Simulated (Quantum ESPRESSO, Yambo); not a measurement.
# LiBr (Fm-3m): G0W0 on several meshes in Yambo, part 2 of 2

Wanted: mesh dependence and cost of G0W0 for LiBr (Fm-3m).

Quantum ESPRESSO 7.5 and Yambo 5.3.0; PBE and many-body steps on it, plane waves. Known limits of the many-body steps: not at the basis limit; no spin-orbit coupling; coarse k mesh.

So far. Step 5 (Empty states on the mesh, 2×2×2 mesh, 210 bands): On this mesh the gap is 4.938 eV. Step 7 (2×2×2): Against G0W0 in Yambo (4×4×4 mesh, 210 bands, screening to 231.3 eV, Godby-Needs plasmon pole), the gap moves by −0.207 eV.

## (8) Empty states on the mesh, 6×6×6 mesh, 210 bands

This step: Quantum ESPRESSO 7.5; DFT, PBE, plane waves, norm-conserving pseudopotentials.

File pw.in:

```
&control
  calculation = 'nscf'
  prefix = 'x'
  outdir = 'o'
  pseudo_dir = 'pseudo'
/
&system
  ibrav = 0
  nat = 2
  ntyp = 2
  ecutwfc = 76.0
  nbnd = 210
  force_symmorphic = .true.
/
&electrons
  conv_thr = 1e-9
  electron_maxstep = 80
  diago_full_acc = .true.
  diago_thr_init = 5e-6
/
ATOMIC_SPECIES
  Li 6.94 Li.upf
  Br 79.904 Br.upf
CELL_PARAMETERS angstrom
  0.0000000000 2.7506500000 2.7506500000
  2.7506500000 0.0000000000 2.7506500000
  2.7506500000 2.7506500000 0.0000000000
ATOMIC_POSITIONS crystal
  Li 0.0000000000 0.0000000000 0.0000000000
  Br 0.5000000000 0.5000000000 0.5000000000
K_POINTS automatic
  6 6 6 0 0 0
```

The run is started by

```sh
OMP_NUM_THREADS=1 mpirun -n 4 pw.x -nk 4 -in pw.in > pw.out
```

What it wrote:

```text
[banner, memory and clock lines left out]
Program PWSCF v.7.5 starts

     Atomic positions and unit cell read from directory:
     o/x.save/

     Message from routine setup:
     using ibrav=0 with symmetry is DISCOURAGED, use correct ibrav instead

     G-vector sticks info

     bravais-lattice index     =            0
     lattice parameter (alat)  =       7.3510  a.u.
     unit-cell volume          =     280.8876 (a.u.)^3
     number of atoms/cell      =            2
     number of atomic types    =            2
     number of electrons       =        20.00
[...]
k = 0.1179 0.1179-0.1179 (  3122 PWs)   bands (ev):

[...]
[... 15 further rows ...]
[...]
165.9901 165.9979

          k = 0.2357 0.2357-0.2357 (  3136 PWs)   bands (ev):

[...]
76.5184  76.6507  76.6507  77.9797  78.3263  78.7152  78.7152  82.2805
     [... 15 further rows ...]
   157.8034 157.8034 158.8276 160.9692 161.1133 161.1133 161.5349 161.5349
   162.1392 164.5480

          k =-0.3536-0.3536 0.3536 (  3142 PWs)   bands (ev):

     [... further k-points ...]

     highest occupied, lowest unoccupied level (ev):     3.6882    8.6263

     XML data file, pseudopotentials, collected wavefunctions
```

Wall time 23 s (4 MPI ranks of Arm Neoverse V2, shared host); peak memory 0.43 GiB.

Numbers from this step:

```yaml
gap: 4.938 eV
k_of_the_valence_top: 0, 0, 0
k_of_the_conduction_bottom: 0, 0, 0
least_direct_gap: 4.938 eV
k_points_computed: 16
lowest_point_of_the_top_converged_band_above_the_valence_top: 156.8991 eV
```

On this mesh the gap is 4.938 eV.

## (9) Conversion and set-up

This step: Yambo 5.3.0; conversion and set-up on PBE, plane waves, norm-conserving pseudopotentials.

The run is started by

```sh
(cd o/x.save; p2y > p2y.log; mv SAVE ../..); yambo > setup.log
```

What it wrote:

```text
 Yambo, version 5.3.0

 [02] CORE Variables Setup
 =========================

  [02.01] Unit cells
  ==================

  Cell kind             :  FCC
  Atoms in the cell     :  Li  Br
  number of Li atoms    :  1
  number of Br atoms    :  1

  List of atomic masses
  Mass of Li    :  6.940000
  Mass of Br    :  79.90400

  List of atomic coordinates    : [cc]
  Li1       :  0.000000  0.000000  0.000000  order 1
  Br1       :  5.197975  5.197975  5.197975  order 2

  Alat factors          :  5.197975  5.197975  5.197975 [a.u.]
  Direct lattice volume :  280.8876 [a.u.]
[...]
Q [ 1]         [rlu]:  0.000000  0.000000  0.000000
 Q [ 2]         [rlu]: -0.25020E-16 -0.25020E-16  0.16667
 Q [ 3]         [rlu]: -0.50040E-16 -0.50040E-16  0.33333
[...]
Q [ 8]         [rlu]:  0.65472E-16  0.16667     -0.33333
 Q [ 9]         [rlu]: -0.54711E-17  0.16667     -0.16667
 Q [10]         [rlu]:  0.17211E-17  0.33333      0.33333
     [... 4 further rows ...]
 Q [15]         [rlu]:  0.166667  0.333333 -0.333333
 Q [16]         [rlu]:  0.166667 -0.500000 -0.333333

  [03.01] X indexes
  =================

   [03.01.01] Sigma indexes
   ========================

 [06] Game Over & Game summary
```

## (10) 6×6×6

This step: G0W0 on PBE, plane waves, norm-conserving pseudopotentials.

File gw12.in:

```
HF_and_locXC
gw0
dyson
ppa
em1d
rim_cut
RandQpts= 1000000
RandGvec= 1 RL
EXXRLvcs= 76 Ry
VXCRLvcs= 304 Ry
Chimod= "HARTREE"
% BndsRnXp
 1 | 210 |
%
NGsBlkXp= 17 Ry
% LongDrXp
 1 | 1 | 1 |
%
% GbndRnge
 1 | 210 |
%
DysSolver= "n"
ExtendOut
PPAPntXp= 27.21138 eV
% QPkrange
 1 | 1 | 9 | 12 |
%
```

The run is started by

```sh
OMP_NUM_THREADS=1 mpirun -n 4 yambo -F gw12.in -J gw12 -C gw12 > gw12.log
```

What it wrote:

```text
 Yambo, version 5.3.0

 [02] CORE Variables Setup
 =========================

  [... cell, symmetries and grids as in the set-up ...]

  [02.05] Energies & Occupations
  ==============================

  [X] === General ===
  [X] Electronic Temperature                        :  0.000000  0.000000 [eV K]
  [X] Bosonic    Temperature                        :  0.000000  0.000000 [eV K]
  [X] Finite Temperature mode                       : no
  [X] El. density                                   :  0.48050E+24 [cm-3]
[...]
Sx RL components                                 :   3215

   QP @ state[ 1 ] K range                          :  1  1
   QP @ state[ 1 ] b range                          :   9  12
   GF energies kind                                 : Perdew, Burke & Ernzerhof(X)+Perdew, Burke & Ernzerhof(C)
   GF WF`s kind                                     : Perdew, Burke & Ernzerhof(X)+Perdew, Burke & Ernzerhof(C)
   Xs energies kind                                 : Perdew, Burke & Ernzerhof(X)+Perdew, Burke & Ernzerhof(C)
   Xs WF`s kind                                     : Perdew, Burke & Ernzerhof(X)+Perdew, Burke & Ernzerhof(C)

 [11] Game Over & Game summary
```

This step gave:

* G0W0 gap on the points computed: 7.905 eV
* starting gap on the mesh: 4.938 eV
* k of the valence top: 0, 0, 0
* k of the conduction bottom: 0, 0, 0
* least direct G0W0 gap on the computed points: 7.905 eV

Against G0W0 in Yambo (4×4×4 mesh, 210 bands, screening to 231.3 eV, Godby-Needs plasmon pole), the gap moves by +0.001 eV.

## (11) Side by side

```csv
run,mesh,bands,screening cutoff (eV),DFT gap (eV),gap on the mesh (eV),direct (eV)
4×4×4,4×4×4,210,231.3,4.938,7.905,7.905
2×2×2,2×2×2,210,231.3,4.938,7.697,7.697
6×6×6,6×6×6,210,231.3,4.938,7.905,7.905
```

## (12) Summary of results

* 4×4×4: 7.905 eV
* 2×2×2: 7.697 eV
* 6×6×6: 7.905 eV
* known limits: not at the basis limit; no spin-orbit coupling; coarse k mesh

What this shows: 2×2×2: −0.207 eV against 4×4×4. 6×6×6: no change against 4×4×4. Bands and cutoff are finite, so the gap is not at the basis limit. The miss can reach some tenths of an eV and take either sign; the mesh is an error of its own. In the G0W0 runs levels were corrected at 1 k point alone, so a gap called «on the mesh» is the least over those, and an edge elsewhere would be missed. The 4×4×4 mesh is coarse for this cell, which bears on the long-range parts of exchange and screening. The many-body steps are scalar-relativistic: spin-orbit coupling is not in them.

[Paths, hosts, dates, memory and timing lines, banners, echoed tables and standing remarks are left out of the program output.]

[Logs are printed without paths, hosts, clocks, repeated set-up lines and the standing remarks that a program may print on its own settings, such as how far it seeks lower states.]

[Runs of the session that timed out or met a known fault of the program may be left out.]

[Hosts, paths, dates, database ids (printed as entryN), source tags and the programs' standing remarks are cut or masked in the printed files.]
